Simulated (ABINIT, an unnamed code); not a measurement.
Planning a run of ABINIT 10.8.3 on Rb3Sb (Fm-3m). The input:

```
acell 3*1.0 Angstrom
rprim 
  0.000000000000 4.431586290100 4.431586290100
  4.431586290100 0.000000000000 4.431586290100
  4.431586290100 4.431586290100 0.000000000000
ntypat 2
znucl 37 51
natom 4
typat 1 1 1 2
xred 
  0.000000000000 0.000000000000 0.000000000000
  0.750000000000 0.750000000000 0.750000000000
  0.250000000000 0.250000000000 0.250000000000
  0.500000000000 0.500000000000 0.500000000000
pp_dirpath "pseudos"
pseudos "Rb.upf, Sb.upf"
ecut 36
ngkpt 2 2 2
nshiftk 1
shiftk 0 0 0
kptopt 1
chksymbreak 0
istwfk *1
occopt 1
irdwfk 1
optdriver 3
nband 303
ecuteps 6.5
inclvkb 2
awtr 1
symchi 1
indata_prefix "in"
outdata_prefix "out"
tmpdata_prefix "tmp"
```

```sh
OMP_NUM_THREADS=1 mpirun -n 4 abinit run.abi > log
```

Q: Estimate wall time and host memory on 4 MPI ranks of Arm Neoverse V1, shared host.

It took 96 s; on shared hardware allow 48 s to 3.2 min. Peak host memory was 2.5 GiB.

[Paths, hosts, dates, memory and timing lines, banners, echoed tables and standing remarks are left out of the program output.]

[Logs are printed without paths, hosts, clocks, repeated set-up lines and the standing remarks that a program may print on its own settings, such as how far it seeks lower states.]

[Runs of the session that timed out or met a known fault of the program may be left out.]

[Hosts, paths, dates, database ids (printed as entryN), source tags and the programs' standing remarks are cut or masked in the printed files.]

[G0W0 gaps are taken among the corrected bands and points alone; a level outside them can change the order at an edge.]

[Where the unnamed code stands beside ABINIT at settings called matched, ABINIT's density can come from a denser mesh and the files from another edition; pairs whose starting gaps differed by over 0.03 eV were left out, so agreement reads better than it is.]
